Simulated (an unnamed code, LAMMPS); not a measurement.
# Glassy 46SiO2-16Al2O3-16BaO-16Li2O-5Sc2O3 (mol %) (121 atoms): where an added charge goes

Aim: add and remove one electron in glassy 46SiO2-16Al2O3-16BaO-16Li2O-5Sc2O3 (mol %) (121 atoms), with atoms held and relaxed, and read trapping energy and localisation.

Main program and level: unnamed code; Kohn-Sham DFT, RPBE, PAW (set soft_2), plane waves.

## Step 1: The structure

The cell holds 121 atoms: 17 Si, 12 Al, 6 Ba, 12 Li, 4 Sc and 70 O. Cell: a = 11.674 Å, b = 11.674 Å, c = 11.674 Å, α = 90.0°, β = 90.0°, γ = 90.0°. 121 atoms (17 Si, 12 Al, 6 Ba, 12 Li, 4 Sc, 70 O) placed at random at 3.16 g/cm³, melted at 4000 K for 10 ps at fixed volume with the Morse and Coulomb pair potential with partial charges (Pedone, Malavasi, Menziani, Cormack and Segre, J. Phys. Chem. B 110, 11780 (2006)). Quenched from 4000 K to 300 K at 10 K/ps and fixed volume, held 10 ps at zero pressure, then minimised at fixed cell.

What the set-up can't give: The quench rate of 10 K/ps is orders of magnitude faster than experiment, which tends to freeze in extra defects. The network of bonds at the start is that of the classical potential that made the cell, and needn't be the one that DFT or experiment would give. Sampling is at Γ alone, for a cell whose shortest periodic width is 12 Å. No spin–orbit coupling is included, so levels derived from the heavy atoms are approximate.

## Step 2: Single point at the start

The forces at the start show how far the geometry lies from a minimum of this functional.

File input.yaml:

```yaml
crystal:
  lattice:
    - [11.67426, 0.0, 0.0]
    - [0.0, 11.67426, 0.0]
    - [0.0, 0.0, 11.67426]
  atoms:
    - { symbol: Si, position: [0.53636, 0.64259, 0.8626] }
    - { symbol: Si, position: [0.99322, 0.10316, 0.63574] }
    - { symbol: Si, position: [0.46528, 0.45154, 0.69246] }
    - { symbol: Si, position: [0.66628, 0.64263, 0.42167] }
    - { symbol: Si, position: [0.00871, 0.73153, 0.59876] }
    - { symbol: Si, position: [0.33064, 0.98952, 0.31268] }
    - { symbol: Si, position: [0.4834, 0.47714, 0.06905] }
    - { symbol: Si, position: [0.24933, 0.59567, 0.11026] }
    - { symbol: Si, position: [0.79613, 0.355, 0.93245] }
    - { symbol: Si, position: [0.98911, 0.56208, 0.06238] }
    - { symbol: Si, position: [0.59824, 0.84888, 0.5715] }
    - { symbol: Si, position: [0.02721, 0.25657, 0.86204] }
    - { symbol: Si, position: [0.5182, 0.45955, 0.33079] }
    - { symbol: Si, position: [0.6395, 0.84685, 0.09423] }
    - { symbol: Si, position: [0.02955, 0.06322, 0.06448] }
    - { symbol: Si, position: [0.90262, 0.90139, 0.41018] }
    - { symbol: Si, position: [0.71511, 0.26373, 0.35074] }
    - { symbol: Al, position: [0.47834, 0.21026, 0.99474] }
    - { symbol: Al, position: [0.26776, 0.04811, 0.96663] }
    - { symbol: Al, position: [0.7292, 0.06648, 0.54905] }
    - { symbol: Al, position: [0.42251, 0.84701, 0.7575] }
    - { symbol: Al, position: [0.53077, 0.09238, 0.74351] }
    - { symbol: Al, position: [0.68147, 0.86985, 0.82584] }
    - { symbol: Al, position: [0.17283, 0.94941, 0.76536] }
    - { symbol: Al, position: [0.56941, 0.06197, 0.22341] }
    - { symbol: Al, position: [0.37332, 0.83712, 0.07066] }
    - { symbol: Al, position: [0.95263, 0.39536, 0.27048] }
    - { symbol: Al, position: [0.82987, 0.71065, 0.21966] }
    - { symbol: Al, position: [0.8762, 0.51633, 0.50611] }
    - { symbol: Ba, position: [0.20285, 0.63925, 0.81276] }
    - { symbol: Ba, position: [0.23302, 0.29686, 0.15822] }
    - { symbol: Ba, position: [0.80619, 0.57853, 0.7642] }
    [... 83 atom lines left out ...]
    - { symbol: O, position: [0.22592, 0.60087, 0.24087] }
    - { symbol: O, position: [0.99302, 0.11707, 0.18559] }
    - { symbol: O, position: [0.4037, 0.14261, 0.69329] }
    - { symbol: O, position: [0.59581, 0.9797, 0.53374] }
    - { symbol: O, position: [0.2924, 0.88434, 0.7144] }
    - { symbol: O, position: [0.01757, 0.16301, 0.96739] }
kpoints:
  mp_grid: { grid: [1, 1, 1] }
hamiltonian:
  xc: rpbe
scf:
  occupations: { method: fixed }
output:
  forces: true
```

Launch:

```sh
dft run input.yaml --threads 4 --pin off --max-ram 8192MiB --backend cpu --events-out ev --progress --plain --runs-dir out
```

Numbers of over 12 decimals in the logs are rounded to 6 here.

What it wrote:

```text
[...]
Pseudopotentials: kind: paw
Pseudopotential: Si, paw, valence charge 4, recommended cutoff 420 eV (normal), Si.paw
Pseudopotential: Al, paw, valence charge 3, recommended cutoff 420 eV (normal), Al.paw
Pseudopotential: Ba, paw, valence charge 10, recommended cutoff 420 eV (normal), Ba.paw
Pseudopotential: Li, paw, valence charge 3, recommended cutoff 420 eV (normal), Li.paw
Pseudopotential: Sc, paw, valence charge 11, recommended cutoff 420 eV (normal), Sc.paw
Pseudopotential: O, paw, valence charge 6, recommended cutoff 420 eV (normal), O.paw
[...]
Crystal: 121 atoms, lattice volume = 1591.066 Å³
Basis set: ecut = 420 eV, 31103 PW (Γ), exchange–correlation on 160×160×160 points (8 copies of the dense FFT grid, shifted against one another)
Bands: 453, of which v1, the nominal top of the filled ones, is band 332 counted from 1 (331 counted from 0)
Symmetry: 1 space group operations
Space group: P1 (ITA 1), of the structure as read, at distance tolerance 1.2e-4 Å
k-points: 1
[...]
Initial density: superposition of atomic densities (neutral atoms: chi_scale 0, normalization atom), corrected by the library's trained network
Initial wavefunctions: pseudopotential atomic-orbital guess
[...]
SCF iter   1: F=—  HF=-104126.822183 eV  |F-HF|=—  |Δ(HF+E_count)|=         —  Δρ=4.72e-3  dr2=4.01e-1  ethr=1.77e-3  ⟨swp⟩=6.0  Hψ=1448  notcnv=0  defer=117
preconditioner: auto → Resta (q_TF=auto, 2.359 Å⁻¹)  ε∞=3.4  [insulator: Δε(μ)=3.834 eV  Ē_g=14.730 eV  n_scr=364 (ndim 8)  ℏωp=22.7 eV  f_vac=0.095  ε∞_Penn≈3.4]
SCF iter   2: F=—  HF=-104126.759954 eV  |F-HF|=—  |Δ(HF+E_count)|=   6.22e-2  Δρ=2.46e-3  dr2=5.85e-2  ethr=6.04e-5  ⟨swp⟩=2.0  Hψ=697  notcnv=0  defer=119
SCF iter   3: F=—  HF=-104126.761890 eV  |F-HF|=—  |Δ(HF+E_count)|=   1.94e-3  Δρ=1.09e-3  dr2=2.11e-2  ethr=8.80e-6  ⟨swp⟩=4.0  Hψ=570  notcnv=0  defer=101
automatic band count: iteration 3 solves 435 bands in place of 453: the levels show a gap, and the empty bands left out lie too high to hold charge; the band table lists the bands solved (type scf.n_extra_bands for more)
SCF iter   4: F=—  HF=-104126.765454 eV  |F-HF|=—  |Δ(HF+E_count)|=   3.56e-3  Δρ=4.18e-4  dr2=2.88e-3  ethr=3.17e-6  ⟨swp⟩=4.0  Hψ=806  notcnv=0  defer=101
SCF iter   5: F=—  HF=-104126.765526 eV  |F-HF|=—  |Δ(HF+E_count)|=   7.17e-5  Δρ=1.61e-4  dr2=4.47e-4  ethr=4.33e-7  ⟨swp⟩=3.0  Hψ=670  notcnv=0  defer=101
[...]
SCF iter  10: F=—  HF=-104126.765771 eV  |F-HF|=—  |Δ(HF+E_count)|=   2.62e-7  Δρ=2.92e-6  dr2=1.26e-7  ethr=9.49e-11  ⟨swp⟩=2.0  Hψ=624  notcnv=0  defer=101
SCF iter  11: F=-104126.765771 eV  HF=-104126.765771 eV  |F-HF|=1.78e-8  |Δ(HF+E_count)|=   7.70e-8  Δρ=1.01e-6  dr2=1.77e-8  ethr=1.51e-11  ⟨swp⟩=4.0  Hψ=1134  notcnv=0
SCF 1 converged in 11 iterations: F = -104126.765771 eV  dr2 = 1.77e-8
[...]
SCF converged after 11 iterations
Free energy (F): -104126.765771 eV
Harris-Foulkes:  -104126.765771 eV  (|F-HF|=1.78e-8)
Internal energy: -104126.765771 eV  (E = F + TS)
E sigma→0 (E₀):  -104126.765771 eV
Fermi energy:    4.751128 eV
--- Per-component energies (eV) ---
[...]
Σ components = -104126.765771   (vs F -104126.765771, Δ=0.00e0)
--- Forces (eV/Å), atoms counted from 1 ---
  atom   1  Si    -0.54973974    -0.26552119    -1.32532100
  atom   2  Si     0.17580694     0.23868086     0.44910821
  atom   3  Si    -0.44954981     0.01216085     0.61122940
  atom   4  Si     0.82582325    -0.27218957     0.01345933
[...]
atom 121  O     -0.51547191     0.45968921    -0.14650460
  max |Σ_I F_I| component: 1.54e-4 eV/Å
```

Elapsed: 16 s, on 4 threads of Arm Neoverse V2, shared host; peak memory 2.3 GiB; 63 s of CPU time.

In the SCF lines HF is the Harris–Foulkes energy and dr2 the Hartree energy of the density residual, in eV; the loop may stop once dr2 is under the threshold and the program's other checks hold. Hψ counts applications of the Hamiltonian.

The r.m.s. force at the start is 0.87 eV/Å.

## Step 3: Relaxation

With the cell held, the atoms are moved downhill towards a nearby minimum.

File input.yaml:

```yaml
crystal:
  lattice:
    - [11.67426, 0.0, 0.0]
    - [0.0, 11.67426, 0.0]
    - [0.0, 0.0, 11.67426]
  atoms:
    [... the 121 atom lines of step 2 ...]
kpoints:
  mp_grid: { grid: [1, 1, 1] }
hamiltonian:
  xc: rpbe
scf:
  occupations: { method: fixed }
output:
  forces: true
relax:
  f_tol: 0.05
  max_steps: 120
```

What it wrote:

```text
[...]
Crystal: 121 atoms, lattice volume = 1591.066 Å³
Basis set: ecut = 420 eV, 31103 PW (Γ), exchange–correlation on 160×160×160 points (8 copies of the dense FFT grid, shifted against one another)
Bands: 453, of which v1, the nominal top of the filled ones, is band 332 counted from 1 (331 counted from 0)
Symmetry: 1 space group operations
[...]
k-points: 1
[...]
SCF iter   1: F=—  HF=-104126.822183 eV  |F-HF|=—  |Δ(HF+E_count)|=         —  Δρ=4.72e-3  dr2=4.01e-1  ethr=1.77e-3  ⟨swp⟩=6.0  Hψ=1448  notcnv=0  defer=117
[...]
SCF iter   7: F=-104126.765760 eV  HF=-104126.765756 eV  |F-HF|=3.41e-6  |Δ(HF+E_count)|=   6.13e-5  Δρ=3.33e-5  dr2=1.82e-5  ethr=9.41e-9  ⟨swp⟩=2.0  Hψ=1369  notcnv=0
SCF 1 converged in 7 iterations: F = -104126.765760 eV  dr2 = 1.82e-5
[...]
relax step   1: F+E_penalty+E_count = -104126.76575963 eV  Δ(F+E_penalty+E_count) = +0.000e0 eV  max|allowed force component| = 3.367e0 eV/Å  Δτ_max = 0.0000 Å  (7 SCF iters, dr2 threshold 6.25e-5 eV, accepted)
[... from here on, the SCF cycles and remarks between the steps are left out ...]
relax step   2: F+E_penalty+E_count = -104130.06163434 eV  Δ(F+E_penalty+E_count) = -3.296e0 eV  max|allowed force component| = 1.482e0 eV/Å  Δτ_max = 0.1981 Å  (7 SCF iters, dr2 threshold 1.00e-4 eV, accepted)
relax step   3: F+E_penalty+E_count = -104131.65528271 eV  Δ(F+E_penalty+E_count) = -1.594e0 eV  max|allowed force component| = 7.283e-1 eV/Å  Δτ_max = 0.1942 Å  (6 SCF iters, dr2 threshold 1.00e-4 eV, accepted)
relax step   4: F+E_penalty+E_count = -104132.10303264 eV  Δ(F+E_penalty+E_count) = -4.477e-1 eV  max|allowed force component| = 6.897e-1 eV/Å  Δτ_max = 0.2000 Å  (6 SCF iters, dr2 threshold 1.00e-4 eV, accepted)
relax step   5: F+E_penalty+E_count = -104132.37104782 eV  Δ(F+E_penalty+E_count) = -2.680e-1 eV  max|allowed force component| = 3.918e-1 eV/Å  Δτ_max = 0.1956 Å  (6 SCF iters, dr2 threshold 1.00e-4 eV, accepted)
relax step   6: F+E_penalty+E_count = -104132.49152200 eV  Δ(F+E_penalty+E_count) = -1.205e-1 eV  max|allowed force component| = 2.554e-1 eV/Å  Δτ_max = 0.1948 Å  (6 SCF iters, dr2 threshold 4.95e-5 eV, accepted)
relax step   7: F+E_penalty+E_count = -104132.58803673 eV  Δ(F+E_penalty+E_count) = -9.651e-2 eV  max|allowed force component| = 2.786e-1 eV/Å  Δτ_max = 0.1955 Å  (7 SCF iters, dr2 threshold 2.10e-5 eV, accepted)
relax step   8: F+E_penalty+E_count = -104132.65599273 eV  Δ(F+E_penalty+E_count) = -6.796e-2 eV  max|allowed force component| = 2.727e-1 eV/Å  Δτ_max = 0.2000 Å  (7 SCF iters, dr2 threshold 3.30e-5 eV, accepted)
relax step   9: F+E_penalty+E_count = -104132.68730636 eV  Δ(F+E_penalty+E_count) = -3.131e-2 eV  max|allowed force component| = 1.984e-1 eV/Å  Δτ_max = 0.0848 Å  (6 SCF iters, dr2 threshold 7.13e-5 eV, accepted)
relax step  10: F+E_penalty+E_count = -104132.72027439 eV  Δ(F+E_penalty+E_count) = -3.297e-2 eV  max|allowed force component| = 1.265e-1 eV/Å  Δτ_max = 0.2000 Å  (6 SCF iters, dr2 threshold 2.08e-5 eV, accepted)
relax step  11: F+E_penalty+E_count = -104132.72904868 eV  Δ(F+E_penalty+E_count) = -8.774e-3 eV  max|allowed force component| = 7.328e-2 eV/Å  Δτ_max = 0.0333 Å  (6 SCF iters, dr2 threshold 6.51e-6 eV, accepted)
relax step  12: F+E_penalty+E_count = -104132.71704327 eV  Δ(F+E_penalty+E_count) = +1.201e-2 eV  max|allowed force component| = 2.558e-1 eV/Å  Δτ_max = 0.1540 Å  (9 SCF iters, rejected (line search))
relax step  13: F+E_penalty+E_count = -104132.73764688 eV  Δ(F+E_penalty+E_count) = -8.598e-3 eV  max|allowed force component| = 5.420e-2 eV/Å  Δτ_max = 0.0752 Å  (9 SCF iters, accepted)
relax step  14: F+E_penalty+E_count = -104132.74016350 eV  Δ(F+E_penalty+E_count) = -2.517e-3 eV  max|allowed force component| = 6.213e-2 eV/Å  Δτ_max = 0.0441 Å  (9 SCF iters, accepted)
relax step  15: F+E_penalty+E_count = -104132.74290065 eV  Δ(F+E_penalty+E_count) = -2.737e-3 eV  max|allowed force component| = 4.987e-2 eV/Å  Δτ_max = 0.0312 Å  (8 SCF iters, accepted)
SCF converged after 8 iterations
Free energy (F): -104132.742901 eV
[...]
Internal energy: -104132.742901 eV  (E = F + TS)
E sigma→0 (E₀):  -104132.742901 eV
Fermi energy:    4.602354 eV
[...]
--- Forces (eV/Å), atoms counted from 1 ---
  atom   1  Si    -0.02069860     0.00695883     0.00250251
  atom   2  Si     0.00383888     0.00512934    -0.00037061
  atom   3  Si    -0.01581941    -0.00535571     0.00317950
  atom   4  Si     0.00929898    -0.00932019    -0.01181587
  atom   5  Si     0.01515654     0.00137276     0.00501608
  atom   6  Si    -0.00052485     0.01908671    -0.02140624
  atom   7  Si    -0.00476070    -0.00934488     0.00443656
  atom   8  Si     0.01044818     0.00134942    -0.00697723
  atom   9  Si    -0.00423281    -0.00833388     0.00847983
  atom  10  Si    -0.02278189     0.01140235    -0.01026063
  atom  11  Si     0.00527292    -0.00772007    -0.02141449
  atom  12  Si    -0.00816035    -0.02828200    -0.00802424
  atom  13  Si    -0.01219408    -0.01485623    -0.00613756
  atom  14  Si     0.00605892    -0.00185750     0.01150843
[...]
atom 120  O     -0.00543880     0.01423508    -0.00417395
  atom 121  O     -0.00779115    -0.00426042    -0.00268678
  max |Σ_I F_I| component: 7.21e-5 eV/Å
--- Relaxed structure (15 steps of the walk, 14 accepted, 0 SCFs on fresh bases) ---
  F+E_penalty+E_count = -104132.74290065 eV   max|allowed force component| = 4.987e-2 eV/Å
  atoms:
    - { symbol: Si, position: [0.532122, 0.632215, 0.859737] }
    - { symbol: Si, position: [0.994950, 0.101044, 0.628376] }
    - { symbol: Si, position: [0.446166, 0.448549, 0.695552] }
    - { symbol: Si, position: [0.677353, 0.645446, 0.419381] }
[...]
- { symbol: O, position: [0.015198, 0.163299, 0.964434] }
```

Wall time 3 min (4 threads); peak memory 2.3 GiB.

The relaxation converged after 15 steps, 5.98 eV below its start, with a largest force component of 0.050 eV/Å.

(Continued in part 2 of 4.)

[Logs are printed without paths, hosts, clocks, repeated set-up lines and the standing remarks that a program may print on its own settings, such as how far it seeks lower states.]

[Hosts, paths, dates, database ids (printed as entryN), source tags and the programs' standing remarks are cut or masked in the printed files.]
